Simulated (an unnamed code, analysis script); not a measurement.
# Two sublattices in a transverse field: VN2

A field across the moments cants the two sublattices of VN2. Derive their coupling by hand from one field, and predict angle and energy at the next.

Main program and level: unnamed code; PBEsol with U = 3.2 eV on V d, PAW set soft_2 (files made for PBE).

**1. Starting point**

It takes space group I4/mcm (No. 140, tetragonal). Conventional cell: a = 4.301 Å, b = 4.301 Å, c = 4.983 Å, α = 90.00°, β = 90.00°, γ = 90.00°. Nearest to V lie 8 N at 2.13 Å. Nearest to N lie 1 N at 1.40 Å and 4 V at 2.13 Å. Farther neighbours and most contacts between anions are not listed.

Structure file:

```cif
data_structure
_symmetry_space_group_name_H-M 'I4/mcm'
_symmetry_Int_Tables_number 140
_cell_length_a 4.3015
_cell_length_b 4.3015
_cell_length_c 4.9827
_cell_angle_alpha 90.000
_cell_angle_beta 90.000
_cell_angle_gamma 90.000
_cell_volume 92.19
loop_
_atom_site_label
_atom_site_type_symbol
_atom_site_symmetry_multiplicity
_atom_site_Wyckoff_symbol
_atom_site_fract_x
_atom_site_fract_y
_atom_site_fract_z
_atom_site_occupancy
V1 V 4 a 0.00000 0.00000 0.25000 1
N1 N 8 h 0.61510 0.11510 0.00000 1
```

The cell of this run holds 6 atoms, 2 of them with a starting moment; values «a cell» refer to the cell of the run in question.

**2. One of the runs**

File input.yaml:

```yaml
crystal:
  lattice:
    - [-2.15075, 2.15075, 2.49135]
    - [2.15075, -2.15075, 2.49135]
    - [2.15075, 2.15075, -2.49135]
  atoms:
    - { symbol: V, position: [0.25, 0.25, 0.0], spin: 0.78, spin_axis: [0.039968, 0.0, 0.999201] }
    - { symbol: V, position: [0.75, 0.75, 0.0], spin: 0.78, spin_axis: [0.039968, 0.0, -0.999201] }
    - { symbol: "N", position: [0.1151, 0.6151, 0.7302] }
    - { symbol: "N", position: [0.6151, 0.8849, 0.5] }
    - { symbol: "N", position: [0.8849, 0.3849, 0.2698] }
    - { symbol: "N", position: [0.3849, 0.1151, 0.5] }
kpoints:
  mp_grid: { grid: [5, 5, 5] }
hamiltonian:
  xc: pbesol
  hubbard: { sites: [{ species: V, l: d, u_eff: 3.2 }] }
scf:
  occupations: { method: fermi_dirac, width: 0.02 }
  max_iter: 120
  convergence: { dr2_threshold: 1.0e-09 }
basis:
  ecutwfc: 420.0
magnetization:
  noncollinear: true
  magnetic_field: [200.0, 0.0, 0.0]
```

Launch:

```
> dft run input.yaml --threads 1 --pin off --max-ram 2048MiB --backend cpu --events-out ev --progress --plain --runs-dir out
```

Numbers of over 12 decimals in the logs are rounded to 6 here.

What it wrote:

```text
V: projections on atomic orbitals take those of the free atom [Ne] 3s2 3p6 3d3 4s2, of charge +0.00 (hamiltonian.pseudopotentials.projection_atoms); the dataset's partial waves leave at most 5.8e-7 of an orbital's norm unspanned inside its sphere
[...]
Σ components = -7281.032924   (vs F -7281.032924, Δ=0.00e0)
--- Hubbard shell moments (per corrected site; Tr N, ν in electrons; μ in μ_B) ---
  shell 0: Tr N=3.5484  μ_S=(+0.0164, -0.0000, +0.9580)  μ_L=(+0.0000, +0.0000, +0.0000)  μ=(+0.0164, +0.0000, +0.9580)  ν=0.0004 along (+0.017, -0.000, +1.000)
  shell 1: Tr N=3.5484  μ_S=(+0.0164, +0.0000, -0.9580)  μ_L=(+0.0000, -0.0000, -0.0000)  μ=(+0.0164, -0.0000, -0.9580)  ν=0.0004 along (+0.017, +0.000, -1.000)
Occupation matrices written to <dir>
[key lines of the parts left out:]
SCF converged after 25 iterations
Magnetization: |M| = 0.0291 μB,  M = (+0.0291, -0.0000, +0.0000) μB
Free energy (F): -7281.032924 eV
Fermi energy:    16.762558 eV
```

It took 23 s on 1 thread of AMD EPYC 9R45, shared host; peak memory 0.56 GiB.

**3. The results**

The cell holds 2 magnetic atoms in two opposed sublattices. The runs differ in the field along x, and energies include the Zeeman term.

| B (T) | canting φ (°) | M_x (μB a cell) | E − E(200 T) (meV a cell) |
| --- | --- | --- | --- |
| 200 | 0.99 | 0.029 | 0.00 |
| 500 | ? | ? | ? |
| 1500 | 7.50 | 0.220 | -9.33 |

Wanted: canting and energy at 500 T.

**4. The model**

Let both sublattices cant by φ towards the field, so e_A·e_B = −cos 2φ. With E = −Σ J e·e over ordered pairs and J_AB < 0 the sum of one atom's couplings to the other sublattice, the energy an atom is −|J_AB| cos 2φ − μ B sin φ, up to a constant. Setting its slope to zero gives sin φ = μB/(4|J_AB|). The moment that turns with an atom is μ = M_x/(n sin φ) = 0.029/(2 × 0.0174) = 0.838 μB, and one μB·T is 0.05788 meV. So |J_AB| = 0.838 × 200 × 0.05788/(4 × 0.0174) = 140 meV.

Since sin φ is proportional to B, at 500 T sin φ = 0.0174 × 500/200 = 0.0434, or φ = 2.49°. Saturation comes at B = 200/0.0174 = 11523 T.

Below saturation M_x = χB with χ = 0.029/200 μB/T, and dE/dB = −M_x gives E = −½χB². Between the two fields that is −½ × 0.029/200 × (500² − 200²) × 0.05788 = -0.884 meV.

**5. Summary of results**

```
|J_AB|                        : 140 meV
saturation field of the model : 11523 T
predicted at 500 T            : 2.49°, -0.884 meV
computed at 500 T             : 2.49°, -0.884 meV
```

The model predicts 2.49° and -0.884 meV, and the run gave 2.49° and -0.884 meV. At 1500 T, under the model's saturation field, the run gave 7.50°. The site moment inside the sphere is 0.784 μB, against μ = 0.838 μB for all that turns with the atom. In this model the parallel state lies 2|J_AB| = 279 meV an atom above the opposed one. Spin–orbit coupling is switched off, so there is no anisotropy, and the real order can need a larger cell.

[Logs and program files are shortened in this print: banners, set-up blocks, solver, clock and traceback lines can be left out without a mark of their own.]

[Logs are printed without paths, hosts, clocks, repeated set-up lines and the standing remarks that a program may print on its own settings, such as how far it seeks lower states.]

[Hosts, paths, dates, database ids (printed as entryN), source tags and the programs' standing remarks are cut or masked in the printed files.]
